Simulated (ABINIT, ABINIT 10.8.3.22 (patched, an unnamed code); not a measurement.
**AlN (F-43m): one start, several treatments of the self-energy**

Wanted: the gap of AlN (F-43m) under several approximations, with cost.

Main program and level: ABINIT 10.8.3.22 (patched build); PBE and many-body steps on it, plane waves.

Most raw output is cut from this account.

**1. Set-up**

Symmetry: F-43m, No. 216, cubic system. Conventional cell: a = 4.368 Å, b = 4.368 Å, c = 4.368 Å, α = 90.00°, β = 90.00°, γ = 90.00°. Nearest to Al lie 4 N at 1.89 Å. N has 4 Al at 1.89 Å nearest. Farther neighbours and most contacts between anions are not listed.

The cell and positions are those that the Materials Project relaxed with its own functionals (PBE, PBE+U or r2SCAN), kept fixed. This is not the form that AlN usually takes at ambient conditions.

**2. Empty states on the mesh, 6×6×6 mesh, 72 bands**

This step: ABINIT 10.8.3.22 (patched build); DFT, PBE, plane waves, norm-conserving pseudopotentials.

The sums over transitions need many empty states on a uniform mesh; this step solves for them.

The input, run.abi:

```
acell 3*1.0 Angstrom
rprim 
  -0.000000000000 2.183993559600 2.183993559600
  2.183993559600 -0.000000000000 2.183993559600
  2.183993559600 2.183993559600 -0.000000000000
ntypat 2
znucl 13 7
natom 2
typat 1 2
xred 
  0.000000000000 0.000000000000 0.000000000000
  0.750000000000 0.750000000000 0.750000000000
pp_dirpath "pseudos"
pseudos "Al.upf, N.upf"
ecut 36
ngkpt 6 6 6
nshiftk 1
shiftk 0 0 0
kptopt 1
chksymbreak 0
iscf -2
irdden 1
istwfk *1
nband 72
nbdbuf 6
tolwfr 1e-09
nstep 60
prtvol 0
indata_prefix "in"
outdata_prefix "out"
tmpdata_prefix "tmp"
```

Started as:

```
$ abinit run.abi > log
```

Wall time 30 s (1 MPI rank of Arm Neoverse V1, shared host); peak memory 0.08 GiB.

This step gave:

| Property | Result |
| --- | --- |
| gap | 3.325 eV |
| k of the valence top | 0, 0, 0 |
| k of the conduction bottom | 0.5, 0.5, 0 |
| least direct gap | 4.192 eV |
| k points computed | 16 |
| lowest point of the top converged band, above the valence top | 106.1802 eV |

On this mesh the gap is 3.325 eV.

The density comes from a self-consistent run that is not shown.

**3. Screening, 6×6×6 mesh, 29 bands, screening to 141.5 eV**

The RPA dielectric matrix is built and inverted for each q.

This step: RPA screening on PBE, plane waves, norm-conserving pseudopotentials.

run.abi, as its differences from that of step 2:

```diff
@@ -20,10 +20,11 @@
 chksymbreak 0
-iscf -2
-irdden 1
 istwfk *1
-nband 72
-nbdbuf 6
-tolwfr 1e-09
-nstep 60
-prtvol 0
+occopt 1
+irdwfk 1
+optdriver 3
+nband 29
+ecuteps 5.2
+inclvkb 2
+awtr 1
+symchi 1
 indata_prefix "in"
```

Started as:

```
$ abinit run.abi > log
```

It took 25 s on 1 MPI rank; peak memory 0.17 GiB.

This step gave:

| Quantity | Value |
| --- | --- |
| ε∞ with local fields, on this mesh, along the program's q direction | 4.369 |
| the same without local fields | 4.793 |
| plasma frequency | 23.01 eV |
| plane waves in the screening matrix | 65 |

Local fields lower ε∞ by 9 %.

**4. G0W0, Godby-Needs plasmon pole**

The self-energy is evaluated for the states that the input lists, and the levels follow from it, in one-shot runs by the linearised quasiparticle equation.

This step: G0W0 on PBE, plane waves, norm-conserving pseudopotentials.

run.abi, as its differences from that of step 3:

```diff
@@ -23,8 +23,17 @@
 irdwfk 1
-optdriver 3
+optdriver 4
 nband 29
+gwcalctyp 0
+ecutsigx 36
+symsigma 1
+nkptgw 2
+kptgw 
+  0.0000000000 0.0000000000 0.0000000000
+  0.5000000000 0.5000000000 0.0000000000
+bdgw 
+  2 8
+  3 6
 ecuteps 5.2
-inclvkb 2
-awtr 1
-symchi 1
+irdscr 1
+ppmodel 1
 indata_prefix "in"
```

Started as:

```
$ abinit run.abi > log
```

Run time: 4.5 s. Hardware: 1 MPI rank; peak memory 0.18 GiB.

Numbers from this step:

```
G0W0 gap on the points computed              : 4.275 eV
starting gap on the mesh                     : 3.325 eV
k of the valence top                         : 0, 0, 0
k of the conduction bottom                   : 0.5, 0.5, 0
Z at the valence top                         : 0.791
Z at the conduction bottom                   : 0.837
least direct G0W0 gap on the computed points : 5.441 eV
```

The gap on the mesh goes from 3.32 eV to 4.27 eV, a correction of +0.95 eV.

**5. G0W0, Hybertsen-Louie plasmon pole**

run.abi, as its differences from that of step 4:

```diff
@@ -37,3 +37,3 @@
 irdscr 1
-ppmodel 1
+ppmodel 2
 indata_prefix "in"
```

Started as:

```
$ abinit run.abi > log
```

Wall time 4.9 s (1 MPI rank); peak memory 0.18 GiB.

Numbers from this step:

| Item | Value |
| --- | --- |
| G0W0 gap on the points computed | 4.327 eV |
| starting gap on the mesh | 3.325 eV |
| k of the valence top | 0, 0, 0 |
| k of the conduction bottom | 0.5, 0.5, 0 |
| Z at the valence top | 0.832 |
| Z at the conduction bottom | 0.861 |
| least direct G0W0 gap on the computed points | 5.440 eV |

Against G0W0 in ABINIT (6×6×6 mesh, 29 bands, screening to 141.5 eV, Godby-Needs plasmon pole), the gap moves by +0.052 eV.

**6. G0W0, Engel-Farid plasmon pole**

run.abi, as its differences from that of step 5:

```diff
@@ -37,3 +37,3 @@
 irdscr 1
-ppmodel 2
+ppmodel 4
 indata_prefix "in"
```

Started as:

```
$ abinit run.abi > log
```

Elapsed: 3.6 s, on 1 MPI rank; peak memory 0.18 GiB.

Numbers from this step:

```yaml
g0w0_gap_on_the_points_computed: 4.275 eV
starting_gap_on_the_mesh: 3.325 eV
k_of_the_valence_top: 0, 0, 0
k_of_the_conduction_bottom: 0.5, 0.5, 0
least_direct_g0w0_gap_on_the_computed_points: 5.472 eV
```

Against G0W0 in ABINIT (6×6×6 mesh, 29 bands, screening to 141.5 eV, Godby-Needs plasmon pole), the gap moves by +0.000 eV.

**7. One-shot COHSEX**

This step: one-shot COHSEX on PBE, plane waves, norm-conserving pseudopotentials.

run.abi, as its differences from that of step 6:

```diff
@@ -25,3 +25,3 @@
 nband 29
-gwcalctyp 0
+gwcalctyp 7
 ecutsigx 36
@@ -37,3 +37,2 @@
 irdscr 1
-ppmodel 4
 indata_prefix "in"
```

Started as:

```
$ abinit run.abi > log
```

Run time: 2.5 s. Hardware: 1 MPI rank; peak memory 0.13 GiB.

Numbers from this step:

| Quantity | Value |
| --- | --- |
| quasiparticle gap on the points computed | 5.427 eV |
| starting gap on the mesh | 3.325 eV |
| k of the valence top | 0, 0, 0 |
| k of the conduction bottom | 0.5, 0.5, 0 |
| least direct quasiparticle gap on the computed points | 6.666 eV |

Against G0W0 in ABINIT (6×6×6 mesh, 29 bands, screening to 141.5 eV, Godby-Needs plasmon pole), the gap moves by +1.152 eV.

**8. One-shot Hartree-Fock**

This step: one-shot Hartree-Fock on PBE, plane waves, norm-conserving pseudopotentials.

run.abi, as its differences from that of step 7:

```diff
@@ -24,4 +24,4 @@
 optdriver 4
-nband 29
-gwcalctyp 7
+nband 8
+gwcalctyp 5
 ecutsigx 36
@@ -35,4 +35,4 @@
   3 6
-ecuteps 5.2
-irdscr 1
+ixc_sigma 40
+fftgw 31
 indata_prefix "in"
```

Started as:

```
$ abinit run.abi > log
```

Run time: 2.2 s. Hardware: 1 MPI rank; peak memory 0.12 GiB.

This step gave:

```
quasiparticle gap on the points computed              : 11.55 eV
starting gap on the mesh                              : 3.325 eV
k of the valence top                                  : 0, 0, 0
k of the conduction bottom                            : 0.5, 0.5, 0
least direct quasiparticle gap on the computed points : 12.70 eV
```

Against G0W0 in ABINIT (6×6×6 mesh, 29 bands, screening to 141.5 eV, Godby-Needs plasmon pole), the gap moves by +7.276 eV.

**9. Screening, 6×6×6 mesh, 29 bands, screening to 141.5 eV**

This step: RPA screening on PBE, plane waves, norm-conserving pseudopotentials.

run.abi, as its differences from that of step 8:

```diff
@@ -23,16 +23,14 @@
 irdwfk 1
-optdriver 4
-nband 8
-gwcalctyp 5
-ecutsigx 36
-symsigma 1
-nkptgw 2
-kptgw 
-  0.0000000000 0.0000000000 0.0000000000
-  0.5000000000 0.5000000000 0.0000000000
-bdgw 
-  2 8
-  3 6
-ixc_sigma 40
-fftgw 31
+optdriver 3
+nband 29
+ecuteps 5.2
+inclvkb 2
+awtr 1
+symchi 1
+gwcalctyp 2
+nfreqre 16
+freqremax 40 eV
+nfreqim 8
+spmeth 1
+nomegasf 120
 indata_prefix "in"
```

Started as:

```
$ abinit run.abi > log
```

It took 29 s on 1 MPI rank; peak memory 0.18 GiB.

Numbers from this step:

```
ε∞ with local fields, on this mesh, along the program's q direction : 4.375
the same without local fields                                       : 4.801
plasma frequency                                                    : 23.01 eV
plane waves in the screening matrix                                 : 65
```

**10. G0W0, contour deformation**

This step: G0W0 on PBE, plane waves, norm-conserving pseudopotentials.

run.abi, as its differences from that of step 9:

```diff
@@ -23,14 +23,16 @@
 irdwfk 1
-optdriver 3
+optdriver 4
 nband 29
+gwcalctyp 2
+ecutsigx 36
+symsigma 1
+nkptgw 2
+kptgw 
+  0.0000000000 0.0000000000 0.0000000000
+  0.5000000000 0.5000000000 0.0000000000
+bdgw 
+  2 8
+  3 6
 ecuteps 5.2
-inclvkb 2
-awtr 1
-symchi 1
-gwcalctyp 2
-nfreqre 16
-freqremax 40 eV
-nfreqim 8
-spmeth 1
-nomegasf 120
+irdscr 1
 indata_prefix "in"
```

Started as:

```
$ abinit run.abi > log
```

Run time: 3.9 s. Hardware: 1 MPI rank; peak memory 0.2 GiB.

Numbers from this step:

```
G0W0 gap on the points computed              : 4.316 eV
starting gap on the mesh                     : 3.325 eV
k of the valence top                         : 0, 0, 0
k of the conduction bottom                   : 0.5, 0.5, 0
least direct G0W0 gap on the computed points : 5.482 eV
```

Against G0W0 in ABINIT (6×6×6 mesh, 29 bands, screening to 141.5 eV, Godby-Needs plasmon pole), the gap moves by +0.041 eV.

**11. Side by side**

Times are wall times on 1 MPI rank of Arm Neoverse V1, shared host, good to a factor of about two. A run's time includes the screening step that it read.

```csv
run,mesh,bands,screening cutoff (eV),DFT gap (eV),gap on the mesh (eV),direct (eV),ε∞ used,time
"G0W0, Godby-Needs plasmon pole",6×6×6,29,141.5,3.325,4.275,5.441,4.37,30 s
"G0W0, Hybertsen-Louie plasmon pole",6×6×6,29,141.5,3.325,4.327,5.440,4.37,30 s
"G0W0, Engel-Farid plasmon pole",6×6×6,29,141.5,3.325,4.275,5.472,4.37,29 s
one-shot COHSEX,6×6×6,29,141.5,3.325,5.427,6.666,4.37,28 s
one-shot Hartree-Fock,6×6×6,-,-,3.325,11.551,12.704,-,2.2 s
"G0W0, contour deformation",6×6×6,29,141.5,3.325,4.316,5.482,4.38,33 s
```

**12. Summary of results**

```yaml
g0w0_godby_needs_plasmon_pole: 4.275 eV
g0w0_hybertsen_louie_plasmon_pole: 4.327 eV
g0w0_engel_farid_plasmon_pole: 4.275 eV
one_shot_cohsex: 5.427 eV
one_shot_hartree_fock: 11.551 eV
g0w0_contour_deformation: 4.316 eV
known_limits: not at the basis limit
```

In words: G0W0, Hybertsen-Louie plasmon pole: +0.052 eV against G0W0, Godby-Needs plasmon pole. G0W0, Engel-Farid plasmon pole: no change against G0W0, Godby-Needs plasmon pole. One-shot COHSEX: +1.152 eV against G0W0, Godby-Needs plasmon pole. One-shot Hartree-Fock: +7.276 eV against G0W0, Godby-Needs plasmon pole. G0W0, contour deformation: +0.041 eV against G0W0, Godby-Needs plasmon pole. Bare exchange alone opens the gap to 11.55 eV; against G0W0, correlation takes back 7.28 eV. Static COHSEX lies above G0W0: it lacks the factor Z and overstates the Coulomb hole of the filled states. Bands and cutoff are finite, so the gap is not at the basis limit. The miss can reach some tenths of an eV and take either sign; the mesh is an error of its own. In the G0W0 runs levels were corrected at 2 k points alone, so a gap called «on the mesh» is the least over those, and an edge elsewhere would be missed.

[Paths, hosts, dates, memory and timing lines, banners, echoed tables and standing remarks are left out of the program output.]

[Logs are printed without paths, hosts, clocks, repeated set-up lines and the standing remarks that a program may print on its own settings, such as how far it seeks lower states.]

[Runs of the session that timed out or met a known fault of the program may be left out.]

[Hosts, paths, dates, database ids (printed as entryN), source tags and the programs' standing remarks are cut or masked in the printed files.]

[G0W0 gaps are taken among the corrected bands and points alone; a level outside them can change the order at an edge.]

[Where the unnamed code stands beside ABINIT at settings called matched, ABINIT's density can come from a denser mesh and the files from another edition; pairs whose starting gaps differed by over 0.03 eV were left out, so agreement reads better than it is.]
